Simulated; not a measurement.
# V_N-V_Ga (+1) in a 54-atom cell of GaN (F-43m), part 2 of 2

How does the lattice of GaN (F-43m) respond to V_N-V_Ga at charge +1, and which states lie at the filling edge? The model is a cell of 54 host atoms with 1 N and 1 Ga taken out.

Plane-wave PAW DFT, r2SCAN; relaxation and single points of a defect supercell at fixed charge in a uniform background.

So far: The structure; Relaxation, r2SCAN.

**3. Levels and charges at this geometry**

Level of this step: plane-wave PAW DFT, r2SCAN; single point of a charged defect supercell on the structure relaxed with r2SCAN; PAW set soft_1.

This run also reports how far each state near the gap is spread, and the spin density at the nuclei.

Input file qp1_M1.point/input.yaml:

```yaml
crystal:
  checkpoint: "../qp1_M1.relax.run"
  host: checkpoint
total_charge: 1
basis:
  ecutwfc: 500
  xc_grid: 2
hamiltonian:
  xc: r2scan
  pseudopotentials: { kind: paw, paw: { folder: soft_1 } }
kpoints:
  mp_grid: { grid: [2, 2, 2], shift: [0.5, 0.5, 0.5] }
magnetization:
  spin_polarized: true
  initial_magnetization: 1
  spin_locking: { lock_magnetization: hard }
scf:
  occupations: { method: fermi_dirac, width: 0.01 }
  max_iter: 80
output:
  forces: true
  eigenvalues: true
  charged_corrections:
    epsilon: 6.0
    static_epsilon: 10.56
    defect_position: [0.375, 0.375, 0.541667]
  eigenstates: { localisation: true }
  populations: true
  efg: {}
checkpoint:
  read: "../qp1_M1.relax.run"
  write: "../qp1_M1.point.run"
  compress: false
  write_wavefunctions: false
  write_every: 100000
```

On the command line:

```bash
> dft run input.yaml --threads 8 --pin off --max-ram 15073MiB --backend cpu --events-out ev --progress --plain --runs-dir out
```

Numbers of over 12 decimals in the logs are rounded to 6 here.

What it wrote:

```text
[...]
crystal.checkpoint: the structure is that of <dir>, a `relax` run, at its step 9: its result, under r2scan at a charge of 1 e; 52 atoms read, 0 with a starting moment; crystal.structure_sha256 for this input is
[...]
Crystal: 52 atoms, lattice volume = 614.353 Å³
Basis set: ecut = 500 eV, 15593 PW (Γ), exchange–correlation on 144×144×144 points (8 copies of the dense FFT grid, shifted against one another)
Bands: 286, of which v1, the nominal top of the filled ones, is band 234 counted from 1 (233 counted from 0)
Symmetry: 1 space group operations
[...]
k-points: 4 of 8 (time reversal used)
[...]
Stability of the state it starts from, as read at its close in the collinear treatment: not read, because the mixer in use, unlike msr1, does not test its closes by its own steps (another_mixer); its run was given moments
Starting moments: Σ|m| = 1 μB on 52 of 52 sites; this step starts from the density that it was given
[...]
SCF iter   2: F=-108588.858695 eV  HF=-108588.858695 eV  |F-HF|=3.67e-9  |Δ(HF+E_count)|=   4.28e-9  Δρ=4.00e-7 (↑3.63e-7 ↓4.00e-7)  dr2=4.39e-9  dr2_τ=1.47e-11  dr2_m=2.11e-11  M=1.000 μB ∫|m|=1.367 μB  ethr=1.56e-12  ⟨swp⟩=2.2  Hψ=4190  notcnv=0
SCF 1 converged in 2 iterations: F = -108588.858695 eV  dr2 = 4.39e-9
[...]
this state was not tested for a lower state beside it, because the mixer in use, unlike msr1, does not test its closes by its own steps (another_mixer; see scf.mixing.algorithm and scf.lower_state_search)
SCF converged after 2 iterations
Magnetization: 1.0000 μB (234.0000 up, 233.0000 down)
Absolute magnetization: 1.3673 μB (∫|ρ↑−ρ↓|, with the PAW one-centre terms)
[...]
Per-site moments (μB) at R_I (Å): [(6.008977477641969e-5, 0.800425), (-0.00160874, 0.797351), (-0.000402884, 0.797351), [... 49 left out ...]
Free energy (F): -108588.858695 eV
[...]
Internal energy: -108588.858679 eV  (E = F + TS)
E sigma→0 (E₀):  -108588.858687 eV
Entropy (-TS):   -0.000016 eV (-0.000 meV/atom)
Fermi energy:    9.792889 (↑ 9.723282, ↓ 9.792889) eV
[...]
--- Forces (eV/Å), atoms counted from 1 ---
  atom   1  Ga    -0.00136903     0.00125292    -0.00067746
  atom   2  N     -0.00063128    -0.00029657     0.00124779
  [... 9 atoms left out ...]
  atom  12  N     -0.00082152    -0.00016917     0.00064957
  [... 10 atoms left out ...]
  atom  23  Ga     0.00031044     0.00082473    -0.00045786
  atom  24  N      0.00046081    -0.00207082     0.00034376
  [... 2 atoms left out ...]
  atom  27  Ga    -0.00172205    -0.00413827     0.00185113
  atom  28  N     -0.00399097    -0.00434198    -0.00273856
  [... 2 atoms left out ...]
  atom  31  Ga     0.00129574    -0.00183664     0.00188142
  [... 1 atom left out ...]
  atom  33  Ga     0.00156663     0.00218102    -0.00004447
  [... 5 atoms left out ...]
  atom  39  Ga     0.00148249     0.00075550     0.00033705
  [... 3 atoms left out ...]
  atom  43  Ga    -0.00105998    -0.00089391     0.00346758
  [... 1 atom left out ...]
  atom  45  Ga     0.00299154     0.00067126     0.00046098
  [... 7 atoms left out ...]
  max |Σ_I F_I| component: 8.45e-3 eV/Å
--- PAW observables at the nuclei: V_zz in 10²¹ V/m², potentials from the cell's mean, atoms counted from 1 ---
  [... 22 lines on atoms farther from the defect left out ...]
  atom  12  N  V_zz =    -0.547447   η = 0.7403   by run symmetry: allowed
            electrostatic potential = -517.816165 V   contact ρ = 1413.551216 e/Å³   contact ρ_s (e/Å³): all electrons +0.476414, valence +0.849447
  [... 20 lines on atoms farther from the defect left out ...]
  atom  23  Ga V_zz =    -4.655665   η = 0.6401   by run symmetry: allowed
[...]
atom  24  N  V_zz =    -0.555541   η = 0.8008   by run symmetry: allowed
[...]
atom  27  Ga V_zz =   +26.612335   η = 0.0359   by run symmetry: allowed
[...]
atom  28  N  V_zz =    -0.985229   η = 0.5335   by run symmetry: allowed
[...]
atom  31  Ga V_zz =   +26.588373   η = 0.0278   by run symmetry: allowed
[...]
atom  33  Ga V_zz =    -5.480187   η = 0.5502   by run symmetry: allowed
[...]
atom  39  Ga V_zz =    -4.843159   η = 0.5267   by run symmetry: allowed
[...]
atom  43  Ga V_zz =   +26.587562   η = 0.0280   by run symmetry: allowed
[...]
atom  45  Ga V_zz =    -5.477871   η = 0.5515   by run symmetry: allowed
[...]
--- Charged-cell corrections in eV (Makov–Payne, q = +1.000 e, ε = 6.000 of the electrons, 10.560 with the ions) ---
[...]
E_corr1          = +0.407697  (monopole, q²α_M/2εL)
  F Makov-Payne    = n/a  (the rows are of the electrons' constant alone; dft place-levels tells what screens the charge)
[...]
--- Band table (eV; the first three rows and the last of 8) ---
[...]
[... further k-points left out ...]
--- Löwdin populations: 52 sites ---
  site symbol       q [e]    m [muB]
     0     Ga     12.1471     0.0002
     1      N      5.7969    -0.0017
  [... 9 atoms left out ...]
    11      N      5.7235     0.3662
  [... 10 atoms left out ...]
    22     Ga     12.1447    -0.0160
    23      N      5.7226     0.3692
  [... 2 atoms left out ...]
    26     Ga     12.1314    -0.0130
    27      N      5.7549     0.2574
  [... 2 atoms left out ...]
    30     Ga     12.1311    -0.0141
  [... 1 atom left out ...]
    32     Ga     12.1470    -0.0119
  [... 5 atoms left out ...]
    38     Ga     12.1459    -0.0179
  [... 3 atoms left out ...]
    42     Ga     12.1311    -0.0141
  [... 1 atom left out ...]
    44     Ga     12.1470    -0.0118
  [... 7 atoms left out ...]
  spilling = 0.001764 (of n_electrons = 467.000000)
```

Elapsed: 49 s, on 8 threads of Arm Neoverse V2, shared host; peak memory 7.6 GiB.

From eigenstates.tsv, first k-point; energies on the run's zero. The participation number counts the atoms that a state is spread over, of 52; bands count from 0.

```
spin  band  energy (eV)  occupation  participation  largest share on  share
down   227        8.272        1.00           29.3               N28   0.09
down   228        8.334        1.00           27.2               N28   0.08
down   229        8.578        1.00            9.6               N12   0.19
down   230        8.703        1.00           22.8               N18   0.09
down   231        8.733        1.00           28.6               N28   0.10
down   232        9.623        1.00            4.9               N28   0.41
down   233        9.953        0.00            4.1               N24   0.34
down   234       10.354        0.00           11.6              Ga31   0.15
down   235       11.914        0.00           43.9              Ga27   0.05
down   236       12.820        0.00           14.0              Ga27   0.21
down   237       13.159        0.00           10.3              Ga31   0.20
  up   228        8.251        1.00           32.7               N28   0.07
  up   229        8.260        1.00           27.4               N28   0.08
  up   230        8.597        1.00           22.4               N12   0.08
  up   231        8.684        1.00           28.3               N28   0.08
  up   232        8.923        1.00            4.3               N28   0.46
  up   233        9.009        1.00            7.4               N12   0.24
  up   234       10.359        0.00           10.9              Ga31   0.16
  up   235       11.901        0.00           43.7              Ga27   0.05
  up   236       12.823        0.00           14.2              Ga27   0.21
  up   237       13.162        0.00           10.4              Ga31   0.20
  up   238       13.356        0.00           24.4              Ga27   0.14
```

Under r2SCAN at the first k-point of a 2×2×2 shifted mesh, the highest filled state is spin down, spread over 5 of 52 atoms, and the lowest empty one, 0.33 eV above it, is spin down, spread over 4 of 52 atoms.

Löwdin populations of the atoms near the centre, and their excess over far atoms of the same element, which can also hold differences between inequivalent host sites (the log counts sites from 0):

```
atom  distance from the centre (Å)  electrons  excess
 N28                          2.55      5.755  -0.041
 N24                          2.56      5.723  -0.074
 N12                          2.57      5.723  -0.073
Ga43                          2.74     12.131  -0.015
Ga27                          2.75     12.131  -0.014
Ga31                          2.75     12.131  -0.015
Ga39                          3.30     12.146   0.000
Ga45                          3.30     12.147   0.001
```

The largest moments in the atoms' spheres: N24 0.26, N12 0.26, N28 0.18, N52 0.06, N34 0.04, N46 0.04 μB.

Isotropic hyperfine couplings from the contact spin densities (Fermi contact term with core polarisation, no dipolar part), the largest:

| atom | isotope | distance from the centre (Å) | contact spin density (e/Å³) | A (MHz) |
| --- | --- | --- | --- | --- |
| Ga39 | 69Ga | 3.30 | -0.585 | -93.3 |
| Ga17 | 69Ga | 3.32 | -0.583 | -93.0 |
| Ga23 | 69Ga | 3.31 | -0.503 | -80.2 |
| Ga11 | 69Ga | 3.32 | -0.500 | -79.7 |
| Ga19 | 69Ga | 3.94 | -0.445 | -71.0 |
| Ga7 | 69Ga | 3.95 | -0.443 | -70.6 |
| Ga33 | 69Ga | 3.31 | -0.389 | -61.9 |
| Ga45 | 69Ga | 3.30 | -0.387 | -61.8 |
| Ga25 | 69Ga | 3.93 | -0.324 | -51.6 |
| Ga51 | 69Ga | 5.59 | -0.151 | -24.1 |

From the caveats of place-levels on the r2SCAN run of this state at a 2×2×2 shifted mesh, each cut to its opening words:

- charge +1 (1 μB): it parts from the run at its places by a charge that spreads by about 1.5 Å along one vector (1.3 Å or more is wide), by its potential at epsilon 6, taken for [...]
- charge +1 (1 μB): the far atoms show a dipole or second moment of the defect's charge, for which the correction takes or leaves out 1.281 eV: further moments aren't read, and [...]
- charge +1 (1 μB): its displacements don't fall off away from the defect: farther atoms stand 0.018 Å off the host's places
- charge +1 (1 μB): flagged: stability check not made

**4. Outcome**

* charge: +1
* total moment: 1.00 μB, locked in the input
* energy gained in the first finished relaxation of this state as set up: 2.28 eV, from the randomly displaced start
* largest displacement from the ideal sites: 0.32 Å
* atoms nearest to the centre: N 2.55, N 2.56, N 2.57, Ga 2.74, Ga 2.75, Ga 2.75 Å
* correction by place-levels, image charge and alignment (r2SCAN): -0.42 eV
* highest filled state at the first k-point: spin down, spread over 5 of 52 atoms
* lowest empty state at the first k-point: 0.33 eV above it, spin down, spread over 4 of 52 atoms
* largest moment in an atom's sphere: 0.26 μB on N24; 1 other comes within a tenth of that
* largest contact hyperfine coupling: -93 MHz (69Ga, Ga39)

In words: At charge +1 the cell relaxes by 2.28 eV from its start (a figure that depends in part on that start) in its first finished relaxation; after the last one (r2SCAN) atoms stand up to 0.32 Å from the ideal sites; at the first k-point the highest filled state is spread over 5 of 52 atoms and the lowest empty one lies 0.33 eV above it. place-levels (r2SCAN) holds charge +1 at 1 μB, and puts (+2/+1) at 0.16 eV and (+1/0) at 0.70 eV above the valence top, with a gap of 2.17 eV. The energy fell by 2.276 eV from the randomly displaced start; against the sites as typed, Ga27 ends farthest off, by 0.32 Å, once the mean shift is taken out. Against a neutral run at the same places, place-levels reads the difference in charge as wide (1.48 Å where it is widest against the cell, wide from 1.35 Å); the carrier so read can be that of either run. What this leaves open: r2SCAN makes the gap too small and tends to spread out bound carriers.

[Logs are printed without paths, hosts, clocks, repeated set-up lines and the standing remarks that a program may print on its own settings, such as how far it seeks lower states.]

[Hosts, paths, dates, database ids (printed as entryN), source tags and the programs' standing remarks are cut or masked in the printed files.]

[A defect's name tells the site on which it was built; relaxed atoms can leave that site.]

[For some hosts the program warned that the k-mesh of the response run may be too coarse for force constants and the static dielectric constant; such warnings are not shown here.]
